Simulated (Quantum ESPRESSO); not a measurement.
# AlAs (F-43m): thermal conductivity from displaced supercells, part 3 of 5

Aim: the lattice thermal conductivity of AlAs, from forces on displaced supercells.

Experimental results on record:
- thermal conductivity 98 W/m/K near room temperature (given in “Combining the AFLOW GIBBS and Elastic Libraries to efficiently and robustly screen thermo-mechanical properties of solids”, 2017, arXiv:1611.05714)

Quantum ESPRESSO 7.5; DFT LDA, scalar-relativistic, plane waves, GBRV ultrasoft pseudopotentials.

So far. Step 2 (Probe on a coarse mesh): The start is under -0.95 GPa at this level and looks like an insulator or semiconductor on this mesh. Step 3 (Relaxation): After the last step pw.x solved the final cell once more on a basis chosen for it, which moves the energy without moving the atoms. The relaxed cell has a = 5.636 Å (conventional setting).

## 4. Self-consistent run

A tight ground state at this cell gives the energy of this member; its pressure is the stress at this cutoff, which can carry an offset from the finite basis.

Contents of scf.in:

```
&control
   calculation = 'scf'
   prefix = 'x'
   outdir = './tmp'
   pseudo_dir = './pseudo'
   tprnfor = .true.
   tstress = .true.
/
&system
   ibrav = 0
   nat = 2
   ntyp = 2
   ecutwfc = 40.0
   ecutrho = 240.0
   occupations = 'fixed'
   nbnd = 6
/
&electrons
   conv_thr = 1.0d-12
   mixing_beta = 0.7
   electron_maxstep = 100
/
ATOMIC_SPECIES
 Al     26.9815  Al.upf
 As     74.9216  As.upf
CELL_PARAMETERS angstrom
     0.000000000    2.818000000    2.818000000
     2.818000000    0.000000000    2.818000000
     2.818000000    2.818000000    0.000000000
ATOMIC_POSITIONS crystal
 Al     0.000000000   0.000000000   0.000000000
 As     0.250000000   0.250000000   0.250000000
K_POINTS automatic
 8 8 8 0 0 0
```

Run with:

```sh
> OMP_NUM_THREADS=1 mpirun -n 8 pw.x -nk 8 -in scf.in > scf.out
```

The program printed:

```text
[banner, memory and clock lines left out]
Program PWSCF v.7.5

     Message from routine setup:
     using ibrav=0 with symmetry is DISCOURAGED, use correct ibrav instead

     G-vector sticks info

     bravais-lattice index     =            0
     lattice parameter (alat)  =       7.5310  a.u.
     unit-cell volume          =     302.0296 (a.u.)^3
     number of atoms/cell      =            2
     number of atomic types    =            2
     number of electrons       =         8.00
     number of Kohn-Sham states=            6
     kinetic-energy cutoff     =      40.0000  Ry
     charge density cutoff     =     240.0000  Ry
     scf convergence threshold =      1.0E-12
     mixing beta               =       0.7000
     number of iterations used =            8  plain     mixing
     Exchange-correlation= SLA  PZ   NOGX NOGC
                           (   1   1   0   0   0   0   0)

     celldm(1)=   7.531038  celldm(2)=   0.000000  celldm(3)=   0.000000
     celldm(4)=   0.000000  celldm(5)=   0.000000  celldm(6)=   0.000000

     crystal axes: (cart. coord. in units of alat)
               a(1) = (   0.000000   0.707107   0.707107 )
               a(2) = (   0.707107   0.000000   0.707107 )
               a(3) = (   0.707107   0.707107   0.000000 )

     reciprocal axes: (cart. coord. in units 2 pi/alat)
               b(1) = ( -0.707107  0.707107  0.707107 )
               b(2) = (  0.707107 -0.707107  0.707107 )
               b(3) = (  0.707107  0.707107 -0.707107 )

     PseudoPot. # 1 for Al read from file:
     ./pseudo/Al.upf
     Pseudo is Ultrasoft + core correction, Zval =  3.0
     Using radial grid of  893 points,  3 beta functions with:
                l(1) =   0
                l(2) =   1
                l(3) =   2
     Q(r) pseudized with  8 coefficients,  rinner =    0.900   0.900   0.900
                                                       0.900   0.900

     PseudoPot. # 2 for As read from file:
     ./pseudo/As.upf
     Pseudo is Ultrasoft + core correction, Zval =  5.0
     Using radial grid of  875 points,  6 beta functions with:
                l(1) =   0
                l(2) =   0
                l(3) =   1
                l(4) =   1
                l(5) =   2
                l(6) =   2
     Q(r) pseudized with  8 coefficients,  rinner =    1.300   1.300   1.300
                                                       1.300   1.300

     atomic species   valence    mass     pseudopotential
     Al                3.00    26.98150     Al( 1.00)
     As                5.00    74.92160     As( 1.00)

     24 Sym. Ops. (no inversion) found

   Cartesian axes

     site n.     atom                  positions (alat units)
         1        Al     tau(   1) = (   0.0000000   0.0000000   0.0000000  )
         2        As     tau(   2) = (   0.3535534   0.3535534   0.3535534  )

     number of k points=    29
                       cart. coord. in units 2pi/alat
        k(    1) = (   0.0000000   0.0000000   0.0000000), wk =   0.0039062
        k(    2) = (   0.0883883   0.0883883  -0.0883883), wk =   0.0312500
        k(    3) = (   0.1767767   0.1767767  -0.1767767), wk =   0.0312500
        k(    4) = (   0.2651650   0.2651650  -0.2651650), wk =   0.0312500
        k(    5) = (  -0.3535534  -0.3535534   0.3535534), wk =   0.0156250
        k(    6) = (   0.1767767   0.0000000   0.0000000), wk =   0.0234375
        k(    7) = (   0.2651650   0.0883883  -0.0883883), wk =   0.0937500
        k(    8) = (   0.3535534   0.1767767  -0.1767767), wk =   0.0937500
        k(    9) = (  -0.2651650  -0.4419417   0.4419417), wk =   0.0937500
        k(   10) = (  -0.1767767  -0.3535534   0.3535534), wk =   0.0937500
        k(   11) = (  -0.0883883  -0.2651650   0.2651650), wk =   0.0937500
        k(   12) = (   0.0000000  -0.1767767   0.1767767), wk =   0.0468750
        k(   13) = (   0.3535534   0.0000000   0.0000000), wk =   0.0234375
        k(   14) = (   0.4419417   0.0883883  -0.0883883), wk =   0.0937500
        k(   15) = (  -0.1767767  -0.5303301   0.5303301), wk =   0.0937500
        k(   16) = (  -0.0883883  -0.4419417   0.4419417), wk =   0.0937500
[...]
k(   22) = (   0.3535534   0.1767767   0.0000000), wk =   0.0937500
        k(   23) = (  -0.2651650  -0.4419417   0.6187184), wk =   0.1875000
        k(   24) = (  -0.1767767  -0.3535534   0.5303301), wk =   0.0937500
        k(   25) = (  -0.1767767  -0.5303301   0.7071068), wk =   0.0937500
        k(   26) = (  -0.0883883  -0.4419417   0.6187184), wk =   0.1875000
        k(   27) = (   0.0000000  -0.3535534   0.5303301), wk =   0.0937500
        k(   28) = (  -0.7071068   0.1767767  -0.0000000), wk =   0.0468750
        k(   29) = (  -0.7071068   0.3535534   0.0000000), wk =   0.0234375

     Dense  grid:    18907 G-vectors     FFT dimensions: (  40,  40,  40)

     Smooth grid:    10369 G-vectors     FFT dimensions: (  32,  32,  32)

     Initial potential from superposition of free atoms

     starting charge       7.9976, renormalised to       8.0000
     Starting wfcs are    8 randomized atomic wfcs

     per-process dynamical memory:    19.1 Mb

     Self-consistent Calculation

     iteration #  1     ecut=    40.00 Ry     beta= 0.70
     Davidson diagonalization with overlap
     ethr =  1.00E-02,  avg # of iterations =  3.0

     Threshold (ethr) on eigenvalues was too large:
     Diagonalizing with lowered threshold

     Davidson diagonalization with overlap
     ethr =  8.38E-04,  avg # of iterations =  1.1

     total energy              =     -46.50472570 Ry
     estimated scf accuracy    <       0.06814202 Ry

     iteration #  2     ecut=    40.00 Ry     beta= 0.70
     Davidson diagonalization with overlap
     ethr =  8.52E-04,  avg # of iterations =  2.0

     total energy              =     -46.51669724 Ry
     estimated scf accuracy    <       0.00836472 Ry

     iteration #  3     ecut=    40.00 Ry     beta= 0.70
     Davidson diagonalization with overlap
     ethr =  1.05E-04,  avg # of iterations =  2.5

     total energy              =     -46.51826935 Ry
     estimated scf accuracy    <       0.00028049 Ry

     iteration #  4     ecut=    40.00 Ry     beta= 0.70
     Davidson diagonalization with overlap
     ethr =  3.51E-06,  avg # of iterations =  5.2

     total energy              =     -46.51828336 Ry
     estimated scf accuracy    <       0.00001967 Ry

     iteration #  5     ecut=    40.00 Ry     beta= 0.70
     Davidson diagonalization with overlap
     ethr =  2.46E-07,  avg # of iterations =  3.3

     total energy              =     -46.51829131 Ry
     estimated scf accuracy    <       0.00000073 Ry

     iteration #  6     ecut=    40.00 Ry     beta= 0.70
     Davidson diagonalization with overlap
     ethr =  9.09E-09,  avg # of iterations =  5.3

     total energy              =     -46.51829277 Ry
     estimated scf accuracy    <       0.00000004 Ry

     iteration #  7     ecut=    40.00 Ry     beta= 0.70
     Davidson diagonalization with overlap
     ethr =  5.16E-10,  avg # of iterations =  4.0

     total energy              =     -46.51829279 Ry
     estimated scf accuracy    <          1.9E-09 Ry

     iteration #  8     ecut=    40.00 Ry     beta= 0.70
     Davidson diagonalization with overlap
     ethr =  2.41E-11,  avg # of iterations =  4.0

     total energy              =     -46.51829280 Ry
     estimated scf accuracy    <          4.4E-11 Ry

     iteration #  9     ecut=    40.00 Ry     beta= 0.70
     Davidson diagonalization with overlap
     ethr =  5.47E-13,  avg # of iterations =  5.5

     total energy              =     -46.51829280 Ry
     estimated scf accuracy    <          4.8E-12 Ry

     iteration # 10     ecut=    40.00 Ry     beta= 0.70
     Davidson diagonalization with overlap
     ethr =  1.00E-13,  avg # of iterations =  3.2

     End of self-consistent calculation

          k = 0.0000 0.0000 0.0000 (  1243 PWs)   bands (ev):

    -7.2591   4.7536   4.7536   4.7536   6.6831   9.0074

          k = 0.0884 0.0884-0.0884 (  1297 PWs)   bands (ev):

    -7.1040   3.2827   4.5878   4.5878   7.4546   9.2947

          k = 0.1768 0.1768-0.1768 (  1305 PWs)   bands (ev):

    -6.6729   1.2932   4.2626   4.2626   7.2714   9.6382

          k = 0.2652 0.2652-0.2652 (  1293 PWs)   bands (ev):

    -6.1137  -0.2797   4.0043   4.0043   6.9212   9.5165

          k =-0.3536-0.3536 0.3536 (  1308 PWs)   bands (ev):

    -5.8137  -0.9270   3.9106   3.9106   6.7898   9.3963

          k = 0.1768 0.0000 0.0000 (  1299 PWs)   bands (ev):

    -7.0519   3.3307   4.2397   4.2397   8.1413   8.3338

          k = 0.2652 0.0884-0.0884 (  1308 PWs)   bands (ev):

    -6.7105   1.8107   3.8455   3.8803   8.0264   8.8351

          k = 0.3536 0.1768-0.1768 (  1292 PWs)   bands (ev):

    -6.1796   0.2138   3.3931   3.6198   7.7339   9.2523

          k =-0.2652-0.4419 0.4419 (  1292 PWs)   bands (ev):

    -5.7523  -0.7367   3.0062   3.6324   7.5941   9.1638

          k =-0.1768-0.3536 0.3536 (  1285 PWs)   bands (ev):

    -5.8566  -0.5208   2.8624   3.8711   7.7008   9.3093

          k =-0.0884-0.2652 0.2652 (  1299 PWs)   bands (ev):

    -6.3692   0.7053   3.0386   4.2526   8.0056   9.7678

          k = 0.0000-0.1768 0.1768 (  1303 PWs)   bands (ev):

    -6.8554   2.2472   3.6633   4.5859   8.1249   9.1488

          k = 0.3536 0.0000 0.0000 (  1299 PWs)   bands (ev):

    -6.4709   1.4787   3.3766   3.3766   7.2414   8.4452

          k = 0.4419 0.0884-0.0884 (  1291 PWs)   bands (ev):

    -6.0231   0.4477   2.7380   3.1004   7.1731   8.4410

          k =-0.1768-0.5303 0.5303 (  1287 PWs)   bands (ev):

    -5.5805  -0.3818   1.9495   3.0999   7.2144   9.8666

          k =-0.0884-0.4419 0.4419 (  1287 PWs)   bands (ev):

    -5.5162  -0.4617   1.5233   3.3721   7.5132  10.5827

          k = 0.0000-0.3536 0.3536 (  1304 PWs)   bands (ev):

[...]
k = 0.5303-0.0000 0.0000 (  1282 PWs)   bands (ev):

[...]
k =-0.0884-0.6187 0.6187 (  1291 PWs)   bands (ev):

[...]
k = 0.0000-0.5303 0.5303 (  1288 PWs)   bands (ev):

[...]
k =-0.7071 0.0000 0.0000 (  1298 PWs)   bands (ev):

[...]
k = 0.3536 0.1768 0.0000 (  1297 PWs)   bands (ev):

[...]
k =-0.2652-0.4419 0.6187 (  1290 PWs)   bands (ev):

[...]
k =-0.1768-0.3536 0.5303 (  1286 PWs)   bands (ev):

[...]
k =-0.1768-0.5303 0.7071 (  1289 PWs)   bands (ev):

    -5.6127  -0.1419   2.1293   2.6586   7.4713   8.3864

          k =-0.0884-0.4419 0.6187 (  1286 PWs)   bands (ev):

    -5.3320  -0.4359   1.4603   2.4892   7.8850   9.8087

          k = 0.0000-0.3536 0.5303 (  1286 PWs)   bands (ev):

    -5.4316  -0.3150   1.3115   2.8142   8.3506   9.9758

          k =-0.7071 0.1768-0.0000 (  1290 PWs)   bands (ev):

    -5.2391  -0.6123   1.9891   2.1426   7.1555   8.0677

          k =-0.7071 0.3536 0.0000 (  1256 PWs)   bands (ev):

    -5.2220  -0.4118   1.4885   1.8450   9.0186  10.3977

     highest occupied, lowest unoccupied level (ev):     4.7536    6.0636

!    total energy              =     -46.51829280 Ry
     estimated scf accuracy    <          4.4E-14 Ry

     The total energy is the sum of the following terms:
     one-electron contribution =       4.14188954 Ry
     hartree contribution      =       1.62365055 Ry
     xc contribution           =     -35.38852752 Ry
     ewald contribution        =     -16.89530537 Ry

     convergence has been achieved in  10 iterations

     Forces acting on atoms (cartesian axes, Ry/au):

     atom    1 type  1   force =     0.00000000    0.00000000    0.00000000
     atom    2 type  2   force =     0.00000000    0.00000000    0.00000000

     Total force =     0.000000     Total SCF correction =     0.000000

     Computing stress (Cartesian axis) and pressure

          total   stress  (Ry/bohr**3)                   (kbar)     P=       -0.03
  -0.00000020   0.00000000   0.00000000           -0.03        0.00        0.00
   0.00000000  -0.00000020  -0.00000000            0.00       -0.03       -0.00
   0.00000000  -0.00000000  -0.00000020            0.00       -0.00       -0.03

     XML data file, charge density, pseudopotentials, collected wavefunctions
```

It took 1.7 s on 8 MPI ranks of Arm Neoverse V2, shared host.

This step gave:

| Quantity | Value |
| --- | --- |
| pressure | -0.003000 GPa |

On a basis chosen for the relaxed cell the pressure is -0.0030 GPa, small enough for phonons.

(Continued in part 4 of 5.)

[Logs are printed without paths, hosts, clocks, repeated set-up lines and the standing remarks that a program may print on its own settings, such as how far it seeks lower states.]

[Hosts, paths, dates, database ids (printed as entryN), source tags and the programs' standing remarks are cut or masked in the printed files.]

[A step with changed settings may run another functional than the one named; its input shows which.]

[Of the runs on displaced cells, only some may be shown.]
